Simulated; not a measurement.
## The substitutional impurity Al_Zn in ZnO (P6_3mc) at charge +1

How does the lattice of ZnO (P6_3mc) respond to Al_Zn at charge +1, and which states lie at the filling edge? The model is a cell of 72 host atoms with 1 Zn taken out and 1 Al put in.

Calculated with an electronic-structure code; plane-wave PAW DFT, PBE; relaxation and single points of a defect supercell at fixed charge in a uniform background.

## (1) Starting point

The cell holds 72 atoms: 35 Zn, 36 O and 1 Al. Cell: a = 9.840 Å, b = 9.840 Å, c = 10.588 Å, α = 90.0°, β = 90.0°, γ = 120.0°. It derives from ZnO (space group P6_3mc). Nearest the centre at fractional (0.444, 0.556, 0.001): Al34 at 0.00 Å, O16 at 2.00 Å, O48 at 2.00 Å, O40 at 2.00 Å, O35 at 2.01 Å, Zn13 at 3.25 Å, Zn45 at 3.25 Å, Zn9 at 3.25 Å. The cell carries charge +1.

Structure file:

```xyz
72
Lattice="9.8399 0.0000 0.0000 -4.9199 8.5216 0.0000 0.0000 0.0000 10.5879" Properties=species:S:1:pos:R:3 pbc="T T T"
Zn    1.6400    0.9468    2.6547
Zn    0.0000    1.8937    0.0077
O     0.0000    1.8937    2.0146
O     1.6400    0.9468    4.6616
Zn    1.6400    0.9468    7.9487
Zn    0.0000    1.8937    5.3017
O     0.0000    1.8937    7.3085
O     1.6400    0.9468    9.9555
Zn    0.0000    3.7874    2.6547
Zn   -1.6400    4.7342    0.0077
O    -1.6400    4.7342    2.0146
O     0.0000    3.7874    4.6616
Zn    0.0000    3.7874    7.9487
Zn   -1.6400    4.7342    5.3017
O    -1.6400    4.7342    7.3085
O     0.0000    3.7874    9.9555
Zn   -1.6400    6.6279    2.6547
Zn   -3.2800    7.5747    0.0077
O    -3.2800    7.5747    2.0146
O    -1.6400    6.6279    4.6616
Zn   -1.6400    6.6279    7.9487
Zn   -3.2800    7.5747    5.3017
O    -3.2800    7.5747    7.3085
O    -1.6400    6.6279    9.9555
Zn    4.9199    0.9468    2.6547
Zn    3.2800    1.8937    0.0077
O     3.2800    1.8937    2.0146
O     4.9199    0.9468    4.6616
Zn    4.9199    0.9468    7.9487
Zn    3.2800    1.8937    5.3017
O     3.2800    1.8937    7.3085
O     4.9199    0.9468    9.9555
Zn    3.2800    3.7874    2.6547
Al    1.6400    4.7342    0.0077
O     1.6400    4.7342    2.0146
O     3.2800    3.7874    4.6616
Zn    3.2800    3.7874    7.9487
Zn    1.6400    4.7342    5.3017
O     1.6400    4.7342    7.3085
O     3.2800    3.7874    9.9555
Zn    1.6400    6.6279    2.6547
Zn    0.0000    7.5747    0.0077
O     0.0000    7.5747    2.0146
O     1.6400    6.6279    4.6616
Zn    1.6400    6.6279    7.9487
Zn    0.0000    7.5747    5.3017
O     0.0000    7.5747    7.3085
O     1.6400    6.6279    9.9555
Zn    8.1999    0.9468    2.6547
Zn    6.5599    1.8937    0.0077
O     6.5599    1.8937    2.0146
O     8.1999    0.9468    4.6616
Zn    8.1999    0.9468    7.9487
Zn    6.5599    1.8937    5.3017
O     6.5599    1.8937    7.3085
O     8.1999    0.9468    9.9555
Zn    6.5599    3.7874    2.6547
Zn    4.9199    4.7342    0.0077
O     4.9199    4.7342    2.0146
O     6.5599    3.7874    4.6616
Zn    6.5599    3.7874    7.9487
Zn    4.9199    4.7342    5.3017
O     4.9199    4.7342    7.3085
O     6.5599    3.7874    9.9555
Zn    4.9199    6.6279    2.6547
Zn    3.2800    7.5747    0.0077
O     3.2800    7.5747    2.0146
O     4.9199    6.6279    4.6616
Zn    4.9199    6.6279    7.9487
Zn    3.2800    7.5747    5.3017
O     3.2800    7.5747    7.3085
O     4.9199    6.6279    9.9555
```

The host's dielectric constants go in as inputs: (5.21, 5.21, 5.27) for the electrons alone, (10.46, 10.46, 11.47) with the ions, from a response run on this crystal (DFPT, PBE) at that run's own cell.

The cell's shortest repeat is 9.8 Å.

The run is spin-polarised, with the moment locked to 2 μB.

## (2) Geometry, PBE

Each atom starts 0.03 Å or so off its site in a random direction: a symmetric start keeps its symmetry, and would miss off-centre moves and Jahn–Teller distortions. Forces are taken at the zone centre alone. The cell holds 1 electron fewer than the neutral one, with a uniform background that keeps it neutral on the whole. The moment is locked at 2 μB to get this spin state; other moments, where tried, are runs of their own.

qp1_M2.relax_smeared/input.yaml reads:

```yaml
crystal:
  lattice:
    - [3.27996292, 0.0, 0.0]
    - [-1.63998146, 2.84053121, 0.0]
    - [0.0, 0.0, 5.29396839]
  atoms:
    - { symbol: Zn, position: [0.66666667, 0.33333333, 0.50145862] }
    - { symbol: Zn, position: [0.33333333, 0.66666667, 0.00145862] }
    - { symbol: O, position: [0.33333333, 0.66666667, 0.38054138] }
    - { symbol: O, position: [0.66666667, 0.33333333, 0.88054138] }
  supercell: [3, 3, 2]
  defects: [{ substitution: { at: 33, symbol: Al } }]
total_charge: 1
basis:
  ecutwfc: 420
  xc_grid: 2
hamiltonian:
  xc: pbe
  pseudopotentials: { kind: paw, paw: { folder: soft_1 } }
kpoints:
  mp_grid: { grid: [1, 1, 1] }
magnetization:
  spin_polarized: true
  initial_magnetization: 2
  spin_locking: { lock_magnetization: hard }
scf:
  occupations: { method: fermi_dirac, width: 0.01 }
  max_iter: 80
output:
  forces: true
  charged_corrections:
    epsilon: [5.21, 5.21, 5.27]
    static_epsilon: [10.46, 10.46, 11.47]
relax:
  f_tol: 0.008
  max_steps: 80
  random_displacement: { amplitude: 0.03, seed: 6 }
checkpoint:
  write: "../qp1_M2.relax_smeared.run"
  compress: false
  write_wavefunctions: true
  write_every: 100000
```

Launch:

```sh
dft run input.yaml --threads 4 --pin off --max-ram 7536MiB --backend cpu --events-out ev --progress --plain --runs-dir out
```

Numbers of over 12 decimals in the logs are rounded to 6 here.

The program printed:

```text
[... repeated set-up lines and file paths are left out, and long positions are rounded to six places ...]
Engine: dft, aarch64-unknown-linux-gnu
Pseudopotentials: kind: paw
Pseudopotential: Zn, paw, valence charge 12, recommended cutoff 420 eV (normal), soft_1/Zn.paw
Pseudopotential: O, paw, valence charge 6, recommended cutoff 420 eV (normal), soft_1/O.paw
Pseudopotential: Al, paw, valence charge 3, recommended cutoff 420 eV (normal), soft_1/Al.paw
Functional definition: PBE
  parameter kappa = 0.804
  parameter beta = 0.066725
  exchange = pbe_x(kappa = kappa, mu = beta*pi^2/3)
  correlation = pbe_c(beta = beta)
Crystal: 72 atoms, lattice volume = 887.815 Å³
Basis set: ecut = 420 eV, 17399 PW (Γ), exchange–correlation on 144×144×144 points (8 copies of the dense FFT grid, shifted against one another)
Bands: 392, of which v1, the nominal top of the filled ones, is band 319 counted from 1 (318 counted from 0)
Symmetry: 1 space group operations
k-points: 1
Non-local potential: Zn, projectors of the file, l = 0: 2, l = 1: 2, l = 2: 3, l = 3: 1
Non-local potential: O, projectors of the file, l = 0: 2, l = 1: 2, l = 2: 1
Non-local potential: Al, projectors of the file, l = 0: 2, l = 1: 2, l = 2: 1
PAW form: soft (Blöchl's): semilocal exchange-correlation on the pseudo side does not see the compensation charge
PAW one-centre angular grid: Zn, 590 points (default); XC on 64 Gauss nodes
PAW one-centre angular grid: O, 110 points (default); XC on 64 Gauss nodes
PAW one-centre angular grid: Al, 110 points (default); XC on 64 Gauss nodes
Initial density: superposition of atomic densities (chi_scale 0.1, normalization cell, long waves kept (reshape's long-wave potential 0.22 eV rms))
Starting moments: Σ|m| = 2 μB on 72 of 72 sites
Initial wavefunctions: pseudopotential atomic-orbital guess
Functional: x = pbe(κ = 0.804, μ = 0.219515), c = pbe(β = 0.066725)
SCF iter   1: F=—  HF=-137173.157583 eV  |F-HF|=—  |Δ(HF+E_count)|=         —  Δρ=5.93e-2 (↑5.53e-2 ↓5.93e-2)  dr2=6.62e1  dr2_m=3.91e-2  M=2.000 μB ∫|m|=2.000 μB  β_m=0.30  ethr=3.10e-3  ⟨swp⟩=7.0  Hψ=3362  notcnv=0
preconditioner: auto → Resta (q_TF=auto, 2.582 Å⁻¹)  ε∞=6.3  [insulator: Δε(μ)=1.201 eV  Ē_g=13.692 eV  σ=0.010 eV  W_gap=0.54  n_scr=242 (ndim 8)  ℏωp=31.5 eV  f_vac=0.001  D(μ)=59.15/eV (n_scr^D=634)  ε∞_Penn≈6.3]
spin=Collinear: Resta preconditioning applied to the charge; magnetization (m = ρ↑ − ρ↓) channel mixes plain (no charge-response kernel on spin).
SCF iter   2: F=—  HF=-137157.362849 eV  |F-HF|=—  |Δ(HF+E_count)|=    1.58e1  Δρ=2.93e-2 (↑2.70e-2 ↓2.93e-2)  dr2=1.96e1  dr2_m=1.70e-2  M=2.000 μB ∫|m|=2.000 μB  β_m=0.42  ethr=3.10e-3  ⟨swp⟩=2.0  Hψ=1486  notcnv=0  defer=128
SCF iter   3: F=—  HF=-137152.555853 eV  |F-HF|=—  |Δ(HF+E_count)|=    4.81e0  Δρ=9.83e-3 (↑9.20e-3 ↓9.83e-3)  dr2=3.70e0  dr2_m=2.92e-3  M=2.000 μB ∫|m|=2.002 μB  β_m=0.55  ethr=3.07e-3  ⟨swp⟩=3.0  Hψ=1430  notcnv=0  defer=128
SCF iter   4: F=—  HF=-137152.105375 eV  |F-HF|=—  |Δ(HF+E_count)|=   4.50e-1  Δρ=3.91e-3 (↑3.83e-3 ↓3.91e-3)  dr2=6.76e-1  dr2_m=6.40e-4  M=2.000 μB ∫|m|=2.004 μB  β_m=0.78  ethr=5.80e-4  ⟨swp⟩=3.0  Hψ=1256  notcnv=0  defer=128
SCF iter   5: F=—  HF=-137152.337476 eV  |F-HF|=—  |Δ(HF+E_count)|=   2.32e-1  Δρ=2.72e-3 (↑2.03e-3 ↓2.72e-3)  dr2=3.02e-1  dr2_m=2.03e-3  M=2.000 μB ∫|m|=2.005 μB  β_m=0.67  ethr=1.06e-4  ⟨swp⟩=2.0  Hψ=1550  notcnv=0  defer=128
SCF iter   6: F=—  HF=-137152.308300 eV  |F-HF|=—  |Δ(HF+E_count)|=   2.92e-2  Δρ=7.05e-4 (↑6.68e-4 ↓7.05e-4)  dr2=8.58e-2  dr2_m=3.76e-5  M=2.000 μB ∫|m|=2.006 μB  β_m=0.84  ethr=4.73e-5  ⟨swp⟩=2.0  Hψ=1304  notcnv=0  defer=128
SCF iter   7: F=—  HF=-137152.317496 eV  |F-HF|=—  |Δ(HF+E_count)|=   9.20e-3  Δρ=8.90e-4 (↑7.22e-4 ↓8.90e-4)  dr2=4.71e-2  dr2_m=1.41e-4  M=2.000 μB ∫|m|=2.006 μB  β_m=0.78  ethr=1.34e-5  ⟨swp⟩=3.0  Hψ=1253  notcnv=0  defer=128
SCF iter   8: F=—  HF=-137152.311174 eV  |F-HF|=—  |Δ(HF+E_count)|=   6.32e-3  Δρ=5.03e-4 (↑4.46e-4 ↓5.03e-4)  dr2=1.69e-2  dr2_m=3.79e-5  M=2.000 μB ∫|m|=2.006 μB  β_m=0.68  ethr=7.38e-6  ⟨swp⟩=3.0  Hψ=1313  notcnv=0  defer=128
SCF iter   9: F=—  HF=-137152.306245 eV  |F-HF|=—  |Δ(HF+E_count)|=   4.93e-3  Δρ=2.27e-4 (↑2.25e-4 ↓2.27e-4)  dr2=4.96e-3  dr2_m=2.48e-6  M=2.000 μB ∫|m|=2.006 μB  β_m=0.84  ethr=2.65e-6  ⟨swp⟩=2.0  Hψ=1240  notcnv=0  defer=128
SCF iter  10: F=—  HF=-137152.306904 eV  |F-HF|=—  |Δ(HF+E_count)|=   6.59e-4  Δρ=1.86e-4 (↑1.80e-4 ↓1.86e-4)  dr2=1.43e-3  dr2_m=9.62e-7  M=2.000 μB ∫|m|=2.006 μB  β_m=0.73  ethr=7.77e-7  ⟨swp⟩=3.0  Hψ=1551  notcnv=0  defer=128
SCF iter  11: F=—  HF=-137152.307193 eV  |F-HF|=—  |Δ(HF+E_count)|=   2.89e-4  Δρ=1.15e-4 (↑1.11e-4 ↓1.15e-4)  dr2=5.29e-4  dr2_m=2.95e-7  M=2.000 μB ∫|m|=2.006 μB  β_m=0.64  ethr=2.23e-7  ⟨swp⟩=2.0  Hψ=1295  notcnv=0  defer=128
SCF iter  12: F=—  HF=-137152.307186 eV  |F-HF|=—  |Δ(HF+E_count)|=   6.97e-6  Δρ=4.17e-5 (↑4.12e-5 ↓4.17e-5)  dr2=1.30e-4  dr2_m=1.11e-7  M=2.000 μB ∫|m|=2.006 μB  β_m=0.79  ethr=8.30e-8  ⟨swp⟩=2.0  Hψ=1291  notcnv=0  defer=128
SCF iter  13: F=—  HF=-137152.307245 eV  |F-HF|=—  |Δ(HF+E_count)|=   5.83e-5  Δρ=3.86e-5 (↑3.75e-5 ↓3.86e-5)  dr2=5.47e-5  dr2_m=3.16e-8  M=2.000 μB ∫|m|=2.007 μB  β_m=0.73  ethr=2.04e-8  ⟨swp⟩=2.0  Hψ=1221  notcnv=0  defer=128
SCF iter  14: F=—  HF=-137152.307246 eV  |F-HF|=—  |Δ(HF+E_count)|=   1.65e-6  Δρ=1.35e-5 (↑1.23e-5 ↓1.35e-5)  dr2=1.09e-5  dr2_m=2.61e-8  M=2.000 μB ∫|m|=2.007 μB  β_m=0.66  ethr=8.57e-9  ⟨swp⟩=2.0  Hψ=1222  notcnv=0  defer=128
SCF iter  15: F=—  HF=-137152.307245 eV  |F-HF|=—  |Δ(HF+E_count)|=   1.46e-6  Δρ=7.75e-6 (↑7.40e-6 ↓7.75e-6)  dr2=5.08e-6  dr2_m=1.10e-8  M=2.000 μB ∫|m|=2.007 μB  β_m=0.74  ethr=1.71e-9  ⟨swp⟩=2.0  Hψ=1220  notcnv=0  defer=128
SCF iter  16: F=-137152.307244 eV  HF=-137152.307245 eV  |F-HF|=8.53e-7  |Δ(HF+E_count)|=   1.41e-7  Δρ=4.00e-6 (↑3.69e-6 ↓4.00e-6)  dr2=1.43e-6  dr2_m=2.93e-9  M=2.000 μB ∫|m|=2.007 μB  ethr=2.51e-10  ⟨swp⟩=1.5  Hψ=2094  notcnv=0
SCF 1 converged in 16 iterations: F = -137152.307244 eV  dr2 = 1.43e-6
  greatest PAW one-centre occupation: 0.988 electrons in one spin orbital (limit 2), on the Zn atom at site 8 (counted from 0), in its partial waves of l = 2
relax step   1: F+E_penalty+E_count = -137152.30724377 eV  Δ(F+E_penalty+E_count) = +0.000e0 eV  max|allowed force component| = 2.514e0 eV/Å  Δτ_max = 0.0000 Å  (16 SCF iters, dr2 threshold 1.60e-6 eV, accepted)
[... the SCF cycles and remarks between the steps are left out from here to the last step ...]
relax step   2: F+E_penalty+E_count = -137153.18320229 eV  Δ(F+E_penalty+E_count) = -8.760e-1 eV  max|allowed force component| = 1.700e0 eV/Å  Δτ_max = 0.0913 Å  (7 SCF iters, dr2 threshold 1.00e-4 eV, accepted)
relax step   3: F+E_penalty+E_count = -137153.56809804 eV  Δ(F+E_penalty+E_count) = -3.849e-1 eV  max|allowed force component| = 1.370e0 eV/Å  Δτ_max = 0.1792 Å  (9 SCF iters, dr2 threshold 1.00e-4 eV, accepted)
relax step   4: F+E_penalty+E_count = -137153.68194558 eV  Δ(F+E_penalty+E_count) = -1.138e-1 eV  max|allowed force component| = 6.190e-2 eV/Å  Δτ_max = 0.0657 Å  (7 SCF iters, dr2 threshold 1.00e-4 eV, accepted)
relax step   5: F+E_penalty+E_count = -137153.68200564 eV  Δ(F+E_penalty+E_count) = -6.006e-5 eV  max|allowed force component| = 6.185e-2 eV/Å  Δτ_max = 0.0000 Å  (8 SCF iters, accepted)
relax step   6: F+E_penalty+E_count = -137153.68283316 eV  Δ(F+E_penalty+E_count) = -8.275e-4 eV  max|allowed force component| = 4.918e-3 eV/Å  Δτ_max = 0.0046 Å  (8 SCF iters, dr2 threshold 2.39e-7 eV, accepted)
iter 1 solved again at ethr=3.60e-11 eV; its pass at ethr=3.10e-3 eV (dr2=2.29e-7 eV) is discarded
SCF iter   1: F=—  HF=-137153.682833 eV  |F-HF|=—  |Δ(HF+E_count)|=         —  Δρ=1.79e-6 (↑1.58e-6 ↓1.79e-6)  dr2=2.29e-7  dr2_m=7.17e-10  M=2.000 μB ∫|m|=2.005 μB  β_m=0.30  ethr=3.60e-11  ⟨swp⟩=1.0  Hψ=2176  notcnv=0  defer=128
SCF iter   2: F=—  HF=-137153.682833 eV  |F-HF|=—  |Δ(HF+E_count)|=   1.39e-8  Δρ=9.84e-7 (↑9.16e-7 ↓9.84e-7)  dr2=1.66e-7  dr2_m=3.53e-10  M=2.000 μB ∫|m|=2.005 μB  β_m=0.48  ethr=3.59e-11  ⟨swp⟩=2.0  Hψ=658  notcnv=0  defer=128
SCF iter   3: F=—  HF=-137153.682833 eV  |F-HF|=—  |Δ(HF+E_count)|=   7.28e-9  Δρ=6.07e-7 (↑5.70e-7 ↓6.07e-7)  dr2=1.07e-7  dr2_m=1.80e-10  M=2.000 μB ∫|m|=2.005 μB  β_m=0.74  ethr=2.61e-11  ⟨swp⟩=1.0  Hψ=656  notcnv=0  defer=128
SCF iter   4: F=-137153.682833 eV  HF=-137153.682833 eV  |F-HF|=2.84e-8  |Δ(HF+E_count)|=   9.87e-9  Δρ=5.70e-7 (↑4.73e-7 ↓5.70e-7)  dr2=2.85e-8  dr2_m=6.91e-11  M=2.000 μB ∫|m|=2.005 μB  ethr=1.00e-11  ⟨swp⟩=1.0  Hψ=2013  notcnv=0
SCF 7 converged in 4 iterations: F = -137153.682833 eV  dr2 = 2.85e-8
relax step   7: F+E_penalty+E_count = -137153.68283328 eV  Δ(F+E_penalty+E_count) = -1.166e-7 eV  max|allowed force component| = 4.927e-3 eV/Å  Δτ_max = 0.0000 Å  (4 SCF iters, accepted)
NSCF: frozen V_eff on 1 k-points
the band table was solved once a step of the walk had ended and its energy, with any forces and stress, was formed, with the checks that follow a solve (2789 applications of the Hamiltonian). They found nothing against the state; [...]
SCF converged after 4 iterations
Magnetization: 2.0000 μB (320.0000 up, 318.0000 down)
Absolute magnetization: 2.0063 μB (∫|ρ↑−ρ↓|, with the PAW one-centre terms)
Spin contamination: 0.0003 ħ² per cell (⟨S²⟩ above its minimum at these occupations)
Per-site moments (μB) at R_I (Å): [(0.010895, 0.824448), (0.00612966, 0.820959), (0.022143, 0.821070), [... 69 left out ...]
Free energy (F): -137153.682833 eV
Harris-Foulkes:  -137153.682833 eV  (|F-HF|=2.84e-8)
Internal energy: -137153.668965 eV  (E = F + TS)
E sigma→0 (E₀):  -137153.675899 eV
Entropy (-TS):   -0.013868 eV (-0.193 meV/atom)
Fermi energy:    6.971700 (↑ 8.626582, ↓ 6.614537) eV
--- Per-component energies (eV) ---
  E_band       = 825.141962
  E_kinetic    = 11171.272273
  E_local      = -79581.349523  (includes V_loc(G=0)·N_el)
  E_nonlocal   = 30771.324526
  E_hartree    = 29948.054846
  E_xc         = -5312.487210
  E_vxc        = -5041.768670  (∫ρ·V_xc dr)
  E_paw        = -72828.821411  (= ΣΔE_a)
  E_vpaw       = -16390.467951  (= ΣTr[D̂ρ^β])
  E_aug_tail   = 0.017733  (compensation charges beyond the density's cutoff)
  E_ewald      = -51321.680199
  E_smearing   = -0.013868  (= −TS)
  E_closure    = 0.000000  (closes the sum)
  E_deformation_potential = 13.546885  (in the stress; not in F)
  Σ components = -137153.682833   (vs F -137153.682833, Δ=0.00e0)
--- Forces (eV/Å), atoms counted from 1 ---
  atom   1  Zn     0.00055548    -0.00187363     0.00044036
  atom   2  Zn    -0.00057066    -0.00315683     0.00052727
  [... 6 atoms left out ...]
  atom   9  Zn    -0.00304374    -0.00177008     0.00126370
  [... 3 atoms left out ...]
  atom  13  Zn    -0.00088033    -0.00052811    -0.00157687
  [... 2 atoms left out ...]
  atom  16  O     -0.00166104    -0.00085503     0.00016598
  [... 17 atoms left out ...]
  atom  34  Al     0.00076806    -0.00028031    -0.00429121
  atom  35  O     -0.00083260     0.00031131    -0.00027286
  [... 1 atom left out ...]
  atom  37  Zn     0.00048749    -0.00014396    -0.00172377
  [... 2 atoms left out ...]
  atom  40  O      0.00093400    -0.00150395     0.00038885
  atom  41  Zn    -0.00005163     0.00368546     0.00201714
  [... 3 atoms left out ...]
  atom  45  Zn    -0.00044134     0.00086980    -0.00165088
  [... 2 atoms left out ...]
  atom  48  O      0.00046167     0.00233735     0.00048135
  [... 24 atoms left out ...]
  max |Σ_I F_I| component: 2.59e-5 eV/Å
--- Charged-cell corrections in eV (Makov–Payne, q = +1.000 e, ε = [10.460, 10.460, 11.470]) ---
  F (periodic)     = -137153.682833  (uncorrected; the corrections below are reported, never added to it)
  E_corr1          = +0.197995  (monopole, q²α_M/2ε̄L, of the cell on which ε is isotropic)
  F Makov-Payne    = -137153.484839  (F + E_corr1; no measured alignment; for a localised charge, not one spread in a band: unchecked)
  no potential alignment in this run, which stands beside a crystal: run the host's input off dft write-host-input, and read the two finished runs by dft place-levels (neither reads a slab, a wire or a sheet, whose cell leaves a vacuum)
--- Band table (eV) ---
  k-point 0 ↑: bands = ["-11.4281", "-11.0552", "-10.9285", "-10.8970", [... 384 left out ...] "15.3873", "15.4391", "15.4391", "15.9825"]
  k-point 0 ↓: bands = ["-11.4068", "-11.0107", "-10.9000", "-10.8776", [... 384 left out ...] "15.4380", "15.4880", "15.4880", "16.0281"]
--- Relaxed structure (7 steps of the walk, 7 accepted, 0 SCFs on fresh bases) ---
  F+E_penalty+E_count = -137153.68283328 eV   max|allowed force component| = 4.927e-3 eV/Å
  atoms:
    - { symbol: Zn, position: [0.222441, 0.110662, 0.251129] }
    - { symbol: Zn, position: [0.111636, 0.220791, 0.000935] }
    [... 6 atoms left out ...]
    - { symbol: Zn, position: [0.221761, 0.443979, 0.249267] }
    [... 3 atoms left out ...]
    - { symbol: Zn, position: [0.223632, 0.444931, 0.750483] }
    [... 2 atoms left out ...]
    - { symbol: O, position: [0.243021, 0.454616, 0.945818] }
    [... 17 atoms left out ...]
    - { symbol: Al, position: [0.444869, 0.555541, 0.000390] }
    - { symbol: O, position: [0.444884, 0.555545, 0.171733] }
    [... 1 atom left out ...]
    - { symbol: Zn, position: [0.555510, 0.444908, 0.750492] }
    [... 2 atoms left out ...]
    - { symbol: O, position: [0.545793, 0.454608, 0.945821] }
    - { symbol: Zn, position: [0.556449, 0.778667, 0.249251] }
    [... 3 atoms left out ...]
    - { symbol: Zn, position: [0.555535, 0.776821, 0.750480] }
    [... 2 atoms left out ...]
    - { symbol: O, position: [0.545801, 0.757389, 0.945812] }
    [... 24 atoms left out ...]
```

It took 2.5 min on 4 threads of Arm Neoverse V1, shared host; peak memory 2.3 GiB.

Step by step:

```
step  energy less that of the first step (eV)  largest force component (eV/Å)
   1                                   0.0000                          2.5136
   2                                  -0.8760                          1.7001
   3                                  -1.2609                          1.3701
   4                                  -1.3747                          0.0619
   5                                  -1.3748                          0.0618
   6                                  -1.3756                          0.0049
   7                                  -1.3756                          0.0049
```

The atoms that moved most (Å, from the sites as typed, ahead of the random displacement, the mean shift of all atoms taken out):

```
atom      dx      dy      dz  length
 O35   0.000   0.000  -0.193   0.193
 O40  -0.150   0.087   0.062   0.185
 O48   0.000  -0.174   0.062   0.184
 O16   0.150   0.087   0.062   0.184
 O36  -0.010   0.006  -0.025   0.027
 O44   0.000  -0.012  -0.025   0.027
 O12   0.010   0.006  -0.025   0.027
  O7  -0.002   0.014   0.011   0.018
```

The largest force component ends at 0.0049 eV/Å, within the tolerance of 0.008 eV/Å. The energy fell by 1.38 eV, counted from the randomly displaced start.

Neighbours of Al34 at the end:

```
atom  distance (Å)
 O35         1.814
 O16         1.815
 O48         1.815
 O40         1.815
Zn13         3.249
Zn37         3.249
Zn33         3.249
Zn45         3.249
Zn41         3.249
 Zn9         3.249
Zn58         3.286
 Zn2         3.286
Zn42         3.287
Zn10         3.287
Zn66         3.287
Zn26         3.287
```

(Part 1 of 2 ends here.)

[Logs are printed without paths, hosts, clocks, repeated set-up lines and the standing remarks that a program may print on its own settings, such as how far it seeks lower states.]

[Hosts, paths, dates, database ids (printed as entryN), source tags and the programs' standing remarks are cut or masked in the printed files.]

[A defect's name tells the site on which it was built; relaxed atoms can leave that site.]

[For some hosts the program warned that the k-mesh of the response run may be too coarse for force constants and the static dielectric constant; such warnings are not shown here.]
